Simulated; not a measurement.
## H_i (6-fold void) (+1) in a 72-atom cell of Rb2SiF6 (Fm-3m)

How does the lattice of Rb2SiF6 (Fm-3m) respond to H_i (6-fold void) at charge +1, and which states lie at the filling edge? The model is a cell of 72 host atoms with 1 H put in.

Calculated with an electronic-structure code; plane-wave PAW DFT, PBEsol; relaxation and single points of a defect supercell at fixed charge in a uniform background.

**1. Starting point**

The cell holds 73 atoms: 16 Rb, 8 Si, 48 F and 1 H. Cell: a = 11.901 Å, b = 11.901 Å, c = 11.901 Å, α = 60.0°, β = 60.0°, γ = 60.0°. It derives from Rb2SiF6 (space group Fm-3m). Nearest the centre at fractional (0.250, 0.250, 0.250): H73 at 0.00 Å, F7 at 2.50 Å, F9 at 2.50 Å, F5 at 2.50 Å, F8 at 2.50 Å, F6 at 2.50 Å, F4 at 2.50 Å, Rb37 at 3.64 Å. The cell carries charge +1.

Known beforehand: the electronic dielectric constant, 1.95, and the static one, 5.53, computed on the host (DFPT, PBEsol).

The cell's shortest repeat is 11.9 Å.

**2. Relaxing the atoms, PBEsol**

Each atom starts 0.05 Å or so off its site in a random direction: a symmetric start keeps its symmetry, and would miss off-centre moves and Jahn–Teller distortions. Forces are taken at the zone centre alone. The cell holds 1 electron fewer than the neutral one, with a uniform background that keeps it neutral on the whole.

A first try with fixed occupations did not converge (80 cycles in all, 34 s). This run has a Fermi–Dirac width of 0.01 eV.

qp1.relax_smeared/input.yaml

```yaml
crystal:
  lattice:
    - [0.0, 8.41537701, 8.41537701]
    - [8.41537701, 0.0, 8.41537701]
    - [8.41537701, 8.41537701, 0.0]
  atoms:
    - { symbol: Rb, position: [0.375, 0.375, 0.375] }
    - { symbol: Rb, position: [0.125, 0.125, 0.125] }
    - { symbol: Si, position: [0.0, 0.0, 0.0] }
    - { symbol: F, position: [0.39864725, 0.10135275, 0.39864725] }
    - { symbol: F, position: [0.10135275, 0.10135275, 0.39864725] }
    - { symbol: F, position: [0.39864725, 0.39864725, 0.10135275] }
    - { symbol: F, position: [0.10135275, 0.39864725, 0.10135275] }
    - { symbol: F, position: [0.10135275, 0.39864725, 0.39864725] }
    - { symbol: F, position: [0.39864725, 0.10135275, 0.10135275] }
    - { symbol: Rb, position: [0.375, 0.375, 0.875] }
    - { symbol: Rb, position: [0.125, 0.125, 0.625] }
    - { symbol: Si, position: [0.0, 0.0, 0.5] }
    - { symbol: F, position: [0.39864725, 0.10135275, 0.89864725] }
    - { symbol: F, position: [0.10135275, 0.10135275, 0.89864725] }
    - { symbol: F, position: [0.39864725, 0.39864725, 0.60135275] }
    - { symbol: F, position: [0.10135275, 0.39864725, 0.60135275] }
    - { symbol: F, position: [0.10135275, 0.39864725, 0.89864725] }
    - { symbol: F, position: [0.39864725, 0.10135275, 0.60135275] }
    - { symbol: Rb, position: [0.375, 0.875, 0.375] }
    - { symbol: Rb, position: [0.125, 0.625, 0.125] }
    - { symbol: Si, position: [0.0, 0.5, 0.0] }
    - { symbol: F, position: [0.39864725, 0.60135275, 0.39864725] }
    - { symbol: F, position: [0.10135275, 0.60135275, 0.39864725] }
    - { symbol: F, position: [0.39864725, 0.89864725, 0.10135275] }
    - { symbol: F, position: [0.10135275, 0.89864725, 0.10135275] }
    - { symbol: F, position: [0.10135275, 0.89864725, 0.39864725] }
    - { symbol: F, position: [0.39864725, 0.60135275, 0.10135275] }
    - { symbol: Rb, position: [0.375, 0.875, 0.875] }
    - { symbol: Rb, position: [0.125, 0.625, 0.625] }
    - { symbol: Si, position: [0.0, 0.5, 0.5] }
    - { symbol: F, position: [0.39864725, 0.60135275, 0.89864725] }
    - { symbol: F, position: [0.10135275, 0.60135275, 0.89864725] }
    - { symbol: F, position: [0.39864725, 0.89864725, 0.60135275] }
    - { symbol: F, position: [0.10135275, 0.89864725, 0.60135275] }
    - { symbol: F, position: [0.10135275, 0.89864725, 0.89864725] }
    - { symbol: F, position: [0.39864725, 0.60135275, 0.60135275] }
    - { symbol: Rb, position: [0.875, 0.375, 0.375] }
    - { symbol: Rb, position: [0.625, 0.125, 0.125] }
    - { symbol: Si, position: [0.5, 0.0, 0.0] }
    - { symbol: F, position: [0.89864725, 0.10135275, 0.39864725] }
    - { symbol: F, position: [0.60135275, 0.10135275, 0.39864725] }
    - { symbol: F, position: [0.89864725, 0.39864725, 0.10135275] }
    - { symbol: F, position: [0.60135275, 0.39864725, 0.10135275] }
    - { symbol: F, position: [0.60135275, 0.39864725, 0.39864725] }
    - { symbol: F, position: [0.89864725, 0.10135275, 0.10135275] }
    - { symbol: Rb, position: [0.875, 0.375, 0.875] }
    - { symbol: Rb, position: [0.625, 0.125, 0.625] }
    - { symbol: Si, position: [0.5, 0.0, 0.5] }
    - { symbol: F, position: [0.89864725, 0.10135275, 0.89864725] }
    - { symbol: F, position: [0.60135275, 0.10135275, 0.89864725] }
    - { symbol: F, position: [0.89864725, 0.39864725, 0.60135275] }
    - { symbol: F, position: [0.60135275, 0.39864725, 0.60135275] }
    - { symbol: F, position: [0.60135275, 0.39864725, 0.89864725] }
    - { symbol: F, position: [0.89864725, 0.10135275, 0.60135275] }
    - { symbol: Rb, position: [0.875, 0.875, 0.375] }
    - { symbol: Rb, position: [0.625, 0.625, 0.125] }
    - { symbol: Si, position: [0.5, 0.5, 0.0] }
    - { symbol: F, position: [0.89864725, 0.60135275, 0.39864725] }
    - { symbol: F, position: [0.60135275, 0.60135275, 0.39864725] }
    - { symbol: F, position: [0.89864725, 0.89864725, 0.10135275] }
    - { symbol: F, position: [0.60135275, 0.89864725, 0.10135275] }
    - { symbol: F, position: [0.60135275, 0.89864725, 0.39864725] }
    - { symbol: F, position: [0.89864725, 0.60135275, 0.10135275] }
    - { symbol: Rb, position: [0.875, 0.875, 0.875] }
    - { symbol: Rb, position: [0.625, 0.625, 0.625] }
    - { symbol: Si, position: [0.5, 0.5, 0.5] }
    - { symbol: F, position: [0.89864725, 0.60135275, 0.89864725] }
    - { symbol: F, position: [0.60135275, 0.60135275, 0.89864725] }
    - { symbol: F, position: [0.89864725, 0.89864725, 0.60135275] }
    - { symbol: F, position: [0.60135275, 0.89864725, 0.60135275] }
    - { symbol: F, position: [0.60135275, 0.89864725, 0.89864725] }
    - { symbol: F, position: [0.89864725, 0.60135275, 0.60135275] }
    - { symbol: H, position: [0.25, 0.25, 0.25] }
  host:
    repeats: [2, 2, 2]
    atoms:
      - { symbol: Rb, position: [0.75, 0.75, 0.75] }
      - { symbol: Rb, position: [0.25, 0.25, 0.25] }
      # ... 7 more atoms of the perfect host
total_charge: 1
basis:
  ecutwfc: 420
  xc_grid: 2
hamiltonian:
  xc: pbesol
kpoints:
  mp_grid: { grid: [1, 1, 1] }
scf:
  occupations: { method: fermi_dirac, width: 0.01 }
  max_iter: 80
output:
  forces: true
  charged_corrections:
    epsilon: 1.95
    static_epsilon: 5.53
    defect_position: [0.25, 0.25, 0.25]
relax:
  f_tol: 0.02
  max_steps: 80
  random_displacement: { amplitude: 0.05, seed: 8097 }
checkpoint:
  write: "../qp1.relax_smeared.run"
  compress: false
  write_wavefunctions: true
  write_every: 100000
```

Launch:

```
$ dft run input.yaml --threads 4 --pin off --max-ram 6594MiB --backend cpu --events-out ev --progress --plain --runs-dir out
```

Numbers of over 12 decimals in the logs are rounded to 6 here.

The log of the run:

```text
[... repeated set-up lines and file paths are left out, and long positions are rounded to six places ...]
Engine: dft, aarch64-unknown-linux-gnu
Pseudopotentials: kind: paw
Pseudopotential: Rb, paw, valence charge 9, recommended cutoff 420 eV (normal), Rb.paw
Pseudopotential: Si, paw, valence charge 4, recommended cutoff 420 eV (normal), Si.paw
Pseudopotential: F, paw, valence charge 7, recommended cutoff 420 eV (normal), F.paw
Pseudopotential: H, paw, valence charge 1, recommended cutoff 420 eV (normal), H.paw
Functional definition: PBEsol
  exchange = pbesol_x
  correlation = pbesol_c
Crystal: 73 atoms, lattice volume = 1191.930 Å³
Basis set: ecut = 420 eV, 23289 PW (Γ), exchange–correlation on 160×160×160 points (8 copies of the dense FFT grid, shifted against one another)
Bands: 329, of which v1, the nominal top of the filled ones, is band 256 counted from 1 (255 counted from 0)
Symmetry: 1 space group operations
k-points: 1
Non-local potential: Rb, projectors of the file, l = 0: 3, l = 1: 2, l = 2: 2
Non-local potential: Si, projectors of the file, l = 0: 2, l = 1: 2, l = 2: 2
Non-local potential: F, projectors of the file, l = 0: 2, l = 1: 2, l = 2: 1
Non-local potential: H, projectors of the file, l = 0: 2, l = 1: 1
PAW form: soft (Blöchl's): semilocal exchange-correlation on the pseudo side does not see the compensation charge
PAW frozen core: Rb, regenerated for the run's functional, and the local potential with it (the file was generated under x = pbe(κ = 0.804, μ = 0.219515), c = pbe(β = 0.066725))
PAW frozen core: Si, regenerated for the run's functional, and the local potential with it (the file was generated under x = pbe(κ = 0.804, μ = 0.219515), c = pbe(β = 0.066725))
PAW frozen core: F, regenerated for the run's functional, and the local potential with it (the file was generated under x = pbe(κ = 0.804, μ = 0.219515), c = pbe(β = 0.066725))
PAW one-centre angular grid: Rb, 110 points (default); XC on 64 Gauss nodes
PAW one-centre angular grid: Si, 110 points (default); XC on 64 Gauss nodes
PAW one-centre angular grid: F, 110 points (default); XC on 64 Gauss nodes
PAW one-centre angular grid: H, 110 points (default); XC on 64 Gauss nodes
Initial density: superposition of atomic densities (neutral atoms scaled as one to the charged cell's electrons: chi_scale 0, normalization atom), corrected by the library's trained network
Initial wavefunctions: pseudopotential atomic-orbital guess
Functional: x = pbesol(κ = 0.804, μ = 0.123457), c = pbesol(β = 0.046)
SCF iter   1: F=—  HF=-94976.326968 eV  |F-HF|=—  |Δ(HF+E_count)|=         —  Δρ=1.39e-2  dr2=5.82e0  ethr=1.77e-3  ⟨swp⟩=6.0  Hψ=1424  notcnv=0  defer=53
preconditioner: auto → Resta (q_TF=auto, 2.370 Å⁻¹)  ε∞=2.7  [insulator: Δε(μ)=3.249 eV  Ē_g=18.405 eV  σ=0.010 eV  W_gap=1.00  n_scr=282 (ndim 8)  ℏωp=24.3 eV  f_vac=0.161  D(μ)=0.00/eV (n_scr^D=0)  ε∞_Penn≈2.7]
SCF iter   2: F=—  HF=-94974.493819 eV  |F-HF|=—  |Δ(HF+E_count)|=    1.83e0  Δρ=6.83e-3  dr2=1.59e0  ethr=1.14e-3  ⟨swp⟩=3.0  Hψ=395  notcnv=0  defer=65
SCF iter   3: F=—  HF=-94975.893671 eV  |F-HF|=—  |Δ(HF+E_count)|=    1.40e0  Δρ=3.74e-2  dr2=3.27e1  ethr=3.11e-4  ⟨swp⟩=5.0  Hψ=853  notcnv=0  defer=68  recentre
SCF iter   4: F=—  HF=-94974.566267 eV  |F-HF|=—  |Δ(HF+E_count)|=    1.33e0  Δρ=3.69e-2  dr2=2.74e1  ethr=3.11e-4  ⟨swp⟩=4.0  Hψ=282  notcnv=0  defer=68
SCF iter   5: F=—  HF=-94974.161987 eV  |F-HF|=—  |Δ(HF+E_count)|=   4.04e-1  Δρ=4.23e-3  dr2=4.37e-1  ethr=3.11e-4  ⟨swp⟩=3.0  Hψ=387  notcnv=0  defer=68
SCF iter   6: F=—  HF=-94974.137379 eV  |F-HF|=—  |Δ(HF+E_count)|=   2.46e-2  Δρ=3.65e-3  dr2=3.52e-1  ethr=8.53e-5  ⟨swp⟩=2.0  Hψ=266  notcnv=0  defer=68
SCF iter   7: F=—  HF=-94974.115624 eV  |F-HF|=—  |Δ(HF+E_count)|=   2.18e-2  Δρ=1.77e-2  dr2=6.16e0  ethr=6.87e-5  ⟨swp⟩=3.0  Hψ=269  notcnv=0  defer=68  recentre
SCF iter   8: F=—  HF=-94974.107860 eV  |F-HF|=—  |Δ(HF+E_count)|=   7.76e-3  Δρ=1.27e-2  dr2=3.11e0  ethr=6.87e-5  ⟨swp⟩=1.0  Hψ=261  notcnv=0  defer=68
SCF iter   9: F=—  HF=-94974.092989 eV  |F-HF|=—  |Δ(HF+E_count)|=   1.49e-2  Δρ=5.13e-3  dr2=4.55e-1  ethr=6.87e-5  ⟨swp⟩=1.0  Hψ=261  notcnv=0  defer=68
SCF iter  10: F=—  HF=-94974.124987 eV  |F-HF|=—  |Δ(HF+E_count)|=   3.20e-2  Δρ=2.57e-2  dr2=1.42e1  ethr=6.87e-5  ⟨swp⟩=1.0  Hψ=261  notcnv=0  defer=68  recentre
SCF iter  11: F=—  HF=-94974.116281 eV  |F-HF|=—  |Δ(HF+E_count)|=   8.71e-3  Δρ=2.15e-2  dr2=9.61e0  ethr=6.87e-5  ⟨swp⟩=1.0  Hψ=379  notcnv=0  defer=68
SCF iter  12: F=—  HF=-94974.084966 eV  |F-HF|=—  |Δ(HF+E_count)|=   3.13e-2  Δρ=1.52e-3  dr2=5.88e-2  ethr=6.87e-5  ⟨swp⟩=1.0  Hψ=261  notcnv=0  defer=68
SCF iter  13: F=—  HF=-94974.085260 eV  |F-HF|=—  |Δ(HF+E_count)|=   2.95e-4  Δρ=2.29e-3  dr2=7.68e-2  ethr=1.15e-5  ⟨swp⟩=2.0  Hψ=264  notcnv=0  defer=68
SCF iter  14: F=—  HF=-94974.086178 eV  |F-HF|=—  |Δ(HF+E_count)|=   9.18e-4  Δρ=1.38e-3  dr2=4.50e-2  ethr=1.15e-5  ⟨swp⟩=2.0  Hψ=343  notcnv=0  defer=68
SCF iter  15: F=—  HF=-94974.085951 eV  |F-HF|=—  |Δ(HF+E_count)|=   2.27e-4  Δρ=1.71e-3  dr2=8.35e-2  ethr=8.78e-6  ⟨swp⟩=1.0  Hψ=261  notcnv=0  defer=68
SCF iter  16: F=—  HF=-94974.086103 eV  |F-HF|=—  |Δ(HF+E_count)|=   1.52e-4  Δρ=1.95e-3  dr2=1.01e-1  ethr=8.78e-6  ⟨swp⟩=1.0  Hψ=261  notcnv=0  defer=68
SCF iter  17: F=—  HF=-94974.084425 eV  |F-HF|=—  |Δ(HF+E_count)|=   1.68e-3  Δρ=1.26e-3  dr2=2.95e-2  ethr=8.78e-6  ⟨swp⟩=1.0  Hψ=261  notcnv=0  defer=68
SCF iter  18: F=—  HF=-94974.084250 eV  |F-HF|=—  |Δ(HF+E_count)|=   1.76e-4  Δρ=1.41e-3  dr2=1.86e-2  ethr=5.77e-6  ⟨swp⟩=2.0  Hψ=335  notcnv=0  defer=68
SCF iter  19: F=—  HF=-94974.083251 eV  |F-HF|=—  |Δ(HF+E_count)|=   9.98e-4  Δρ=9.50e-4  dr2=2.03e-2  ethr=3.63e-6  ⟨swp⟩=2.0  Hψ=334  notcnv=0  defer=68
SCF iter  20: F=—  HF=-94974.082376 eV  |F-HF|=—  |Δ(HF+E_count)|=   8.75e-4  Δρ=6.90e-4  dr2=1.05e-2  ethr=3.63e-6  ⟨swp⟩=2.0  Hψ=380  notcnv=0  defer=68
SCF iter  21: F=—  HF=-94974.082783 eV  |F-HF|=—  |Δ(HF+E_count)|=   4.06e-4  Δρ=1.27e-3  dr2=2.83e-2  ethr=2.06e-6  ⟨swp⟩=1.0  Hψ=261  notcnv=0  defer=68  recentre
SCF iter  22: F=—  HF=-94974.082236 eV  |F-HF|=—  |Δ(HF+E_count)|=   5.47e-4  Δρ=1.91e-4  dr2=5.24e-4  ethr=2.06e-6  ⟨swp⟩=1.0  Hψ=261  notcnv=0  defer=68
SCF iter  23: F=—  HF=-94974.084282 eV  |F-HF|=—  |Δ(HF+E_count)|=   2.05e-3  Δρ=3.04e-4  dr2=2.14e-3  ethr=1.02e-7  ⟨swp⟩=2.0  Hψ=336  notcnv=0  defer=68
SCF iter  24: F=—  HF=-94974.084249 eV  |F-HF|=—  |Δ(HF+E_count)|=   3.29e-5  Δρ=1.21e-4  dr2=3.55e-4  ethr=1.02e-7  ⟨swp⟩=1.0  Hψ=261  notcnv=0  defer=68
[...]
[... the SCF cycles and remarks between the steps are left out from here to the last step ...]
relax step   2: F+E_penalty+E_count = -94975.10716662 eV  Δ(F+E_penalty+E_count) = -1.023e0 eV  max|allowed force component| = 2.111e0 eV/Å  Δτ_max = 0.1960 Å  (7 SCF iters, dr2 threshold 1.00e-4 eV, accepted)
relax step   3: F+E_penalty+E_count = -94975.90458023 eV  Δ(F+E_penalty+E_count) = -7.974e-1 eV  max|allowed force component| = 9.544e-1 eV/Å  Δτ_max = 0.1944 Å  (7 SCF iters, dr2 threshold 1.00e-4 eV, accepted)
relax step   4: F+E_penalty+E_count = -94976.32866215 eV  Δ(F+E_penalty+E_count) = -4.241e-1 eV  max|allowed force component| = 1.691e0 eV/Å  Δτ_max = 0.1952 Å  (6 SCF iters, dr2 threshold 1.00e-4 eV, accepted)
relax step   5: F+E_penalty+E_count = -94976.97220810 eV  Δ(F+E_penalty+E_count) = -6.435e-1 eV  max|allowed force component| = 2.864e0 eV/Å  Δτ_max = 0.1950 Å  (6 SCF iters, dr2 threshold 1.00e-4 eV, accepted)
relax step   6: F+E_penalty+E_count = -94978.11242030 eV  Δ(F+E_penalty+E_count) = -1.140e0 eV  max|allowed force component| = 4.083e0 eV/Å  Δτ_max = 0.1950 Å  (6 SCF iters, dr2 threshold 1.00e-4 eV, accepted)
relax step   7: F+E_penalty+E_count = -94979.00173887 eV  Δ(F+E_penalty+E_count) = -8.893e-1 eV  max|allowed force component| = 5.226e0 eV/Å  Δτ_max = 0.1950 Å  (6 SCF iters, dr2 threshold 1.00e-4 eV, accepted)
relax step   8: F+E_penalty+E_count = -94979.57289841 eV  Δ(F+E_penalty+E_count) = -5.712e-1 eV  max|allowed force component| = 2.308e0 eV/Å  Δτ_max = 0.1709 Å  (7 SCF iters, dr2 threshold 1.00e-4 eV, accepted)
relax step   9: F+E_penalty+E_count = -94979.81709995 eV  Δ(F+E_penalty+E_count) = -2.442e-1 eV  max|allowed force component| = 1.204e0 eV/Å  Δτ_max = 0.2000 Å  (6 SCF iters, dr2 threshold 1.00e-4 eV, accepted)
relax step  10: F+E_penalty+E_count = -94979.97817653 eV  Δ(F+E_penalty+E_count) = -1.611e-1 eV  max|allowed force component| = 5.208e-1 eV/Å  Δτ_max = 0.1973 Å  (5 SCF iters, dr2 threshold 1.00e-4 eV, accepted)
relax step  11: F+E_penalty+E_count = -94980.04688646 eV  Δ(F+E_penalty+E_count) = -6.871e-2 eV  max|allowed force component| = 5.436e-1 eV/Å  Δτ_max = 0.1950 Å  (6 SCF iters, dr2 threshold 5.07e-5 eV, accepted)
relax step  12: F+E_penalty+E_count = -94980.08253898 eV  Δ(F+E_penalty+E_count) = -3.565e-2 eV  max|allowed force component| = 2.773e-1 eV/Å  Δτ_max = 0.0918 Å  (5 SCF iters, dr2 threshold 5.53e-5 eV, accepted)
relax step  13: F+E_penalty+E_count = -94980.09848932 eV  Δ(F+E_penalty+E_count) = -1.595e-2 eV  max|allowed force component| = 2.598e-1 eV/Å  Δτ_max = 0.0663 Å  (5 SCF iters, dr2 threshold 2.00e-5 eV, accepted)
relax step  14: F+E_penalty+E_count = -94980.10657304 eV  Δ(F+E_penalty+E_count) = -8.084e-3 eV  max|allowed force component| = 8.572e-2 eV/Å  Δτ_max = 0.0661 Å  (5 SCF iters, dr2 threshold 1.76e-5 eV, accepted)
relax step  15: F+E_penalty+E_count = -94980.11016908 eV  Δ(F+E_penalty+E_count) = -3.596e-3 eV  max|allowed force component| = 9.044e-2 eV/Å  Δτ_max = 0.0547 Å  (7 SCF iters, dr2 threshold 8.00e-7 eV, accepted)
relax step  16: F+E_penalty+E_count = -94980.11157947 eV  Δ(F+E_penalty+E_count) = -1.410e-3 eV  max|allowed force component| = 6.426e-2 eV/Å  Δτ_max = 0.0324 Å  (6 SCF iters, dr2 threshold 8.91e-7 eV, accepted)
relax step  17: F+E_penalty+E_count = -94980.11204389 eV  Δ(F+E_penalty+E_count) = -4.644e-4 eV  max|allowed force component| = 1.240e-2 eV/Å  Δτ_max = 0.0106 Å  (5 SCF iters, dr2 threshold 2.08e-6 eV, accepted)
iter 1 solved again at ethr=6.18e-11 eV; its pass at ethr=3.10e-3 eV (dr2=3.17e-7 eV) is discarded
SCF iter   1: F=—  HF=-94980.112020 eV  |F-HF|=—  |Δ(HF+E_count)|=         —  Δρ=5.05e-6  dr2=3.17e-7  ethr=6.18e-11  ⟨swp⟩=1.0  Hψ=915  notcnv=0  defer=66
SCF iter   2: F=—  HF=-94980.112044 eV  |F-HF|=—  |Δ(HF+E_count)|=   2.39e-5  Δρ=2.71e-6  dr2=1.29e-7  ethr=6.18e-11  ⟨swp⟩=2.0  Hψ=501  notcnv=0  defer=66
SCF iter   3: F=-94980.112044 eV  HF=-94980.112044 eV  |F-HF|=1.71e-8  |Δ(HF+E_count)|=   8.10e-8  Δρ=2.31e-6  dr2=4.31e-8  ethr=1.95e-11  ⟨swp⟩=4.0  Hψ=1015  notcnv=0
SCF 18 converged in 3 iterations: F = -94980.112044 eV  dr2 = 4.31e-8
relax step  18: F+E_penalty+E_count = -94980.11204393 eV  Δ(F+E_penalty+E_count) = -4.648e-8 eV  max|allowed force component| = 1.258e-2 eV/Å  Δτ_max = 0.0000 Å  (3 SCF iters, accepted)
NSCF: frozen V_eff on 1 k-points
the band table was solved once a step of the walk had ended and its energy, with any forces and stress, was formed, with the checks that follow a solve (1380 applications of the Hamiltonian). They found nothing against the state; [...]
SCF converged after 3 iterations
Free energy (F): -94980.112044 eV
Harris-Foulkes:  -94980.112044 eV  (|F-HF|=1.71e-8)
Internal energy: -94980.112044 eV  (E = F + TS)
E sigma→0 (E₀):  -94980.112044 eV
Fermi energy:    4.357492 eV
--- Per-component energies (eV) ---
  E_band       = -3424.724869
  E_kinetic    = 13429.680526
  E_local      = -43360.341626  (includes V_loc(G=0)·N_el)
  E_nonlocal   = 6506.583014
  E_hartree    = 15634.707447
  E_xc         = -6313.894623
  E_vxc        = -7468.846358  (∫ρ·V_xc dr)
  E_paw        = -54404.260466  (= ΣΔE_a)
  E_vpaw       = -3801.318609  (= ΣTr[D̂ρ^β])
  E_aug_tail   = 0.096029  (compensation charges beyond the density's cutoff)
  E_ewald      = -26476.950808
  E_core_change = 4.268464  (= ΣΔE_core)
  E_smearing   = -0.000000  (= −TS)
  E_closure    = -0.000000  (closes the sum)
  E_deformation_potential = 11.816102  (in the stress; not in F)
  Σ components = -94980.112044   (vs F -94980.112044, Δ=0.00e0)
--- Forces (eV/Å), atoms counted from 1 ---
  atom   1  Rb     0.00046081     0.00051455     0.00019008
  atom   2  Rb    -0.00119258    -0.00024912    -0.00166650
  [... 1 atom left out ...]
  atom   4  F      0.00033801    -0.00077581     0.00001866
  atom   5  F     -0.00020109    -0.00035113     0.00249409
  atom   6  F      0.00005927    -0.00070634    -0.00136664
  atom   7  F     -0.00051050     0.00571149    -0.00154729
  atom   8  F     -0.00225292    -0.00088152     0.00016393
  atom   9  F      0.00192820    -0.00161850    -0.00033344
  atom  10  Rb    -0.00192409     0.00059403    -0.00020903
  atom  11  Rb     0.00012448     0.00043373    -0.00134383
  [... 61 atoms left out ...]
  atom  73  H      0.00045442    -0.00649382    -0.00363543
  max |Σ_I F_I| component: 9.22e-5 eV/Å
--- Charged-cell corrections in eV (Makov–Payne, q = +1.000 e, ε = 5.530) ---
  F (periodic)     = -94980.112044  (uncorrected; the corrections below are reported, never added to it)
  E_corr1          = +0.354666  (monopole, q²α_M/2εL)
  F Makov-Payne    = -94979.757378  (F + E_corr1; no measured alignment; for a localised charge, not one spread in a band: unchecked)
  no potential alignment in this run, which stands beside a crystal: run the host's input off dft write-host-input, and read the two finished runs by dft place-levels (neither reads a slab, a wire or a sheet, whose cell leaves a vacuum)
--- Band table (eV) ---
  k-point 0: bands = ["-21.7749", "-21.5228", "-21.5080", "-21.4411", [... 321 left out ...] "13.2266", "13.2409", "13.2755", "13.2860"]
--- Relaxed structure (18 steps of the walk, 18 accepted, 0 SCFs on fresh bases) ---
  F+E_penalty+E_count = -94980.11204393 eV   max|allowed force component| = 1.258e-2 eV/Å
  atoms:
    - { symbol: Rb, position: [0.374542, 0.374109, 0.376988] }
    - { symbol: Rb, position: [0.137091, 0.105498, 0.108983] }
    [... 1 atom left out ...]
    - { symbol: F, position: [0.400982, 0.103298, 0.397006] }
    - { symbol: F, position: [0.115208, 0.120724, 0.379595] }
    - { symbol: F, position: [0.399795, 0.396449, 0.103849] }
    - { symbol: F, position: [0.124073, 0.324671, 0.175655] }
    - { symbol: F, position: [0.097139, 0.401886, 0.404757] }
    - { symbol: F, position: [0.403666, 0.095546, 0.098422] }
    - { symbol: Rb, position: [0.387565, 0.366241, 0.876482] }
    - { symbol: Rb, position: [0.131784, 0.129715, 0.623853] }
    [... 61 atoms left out ...]
    - { symbol: H, position: [0.125457, 0.241132, 0.259187] }
```

Wall time 2.1 min (4 threads of Arm Neoverse V2, shared host); peak memory 1.5 GiB.

(Part 1 of 2 ends here.)

[Logs are printed without paths, hosts, clocks, repeated set-up lines and the standing remarks that a program may print on its own settings, such as how far it seeks lower states.]

[Hosts, paths, dates, database ids (printed as entryN), source tags and the programs' standing remarks are cut or masked in the printed files.]

[A defect's name tells the site on which it was built; relaxed atoms can leave that site.]

[For some hosts the program warned that the k-mesh of the response run may be too coarse for force constants and the static dielectric constant; such warnings are not shown here.]
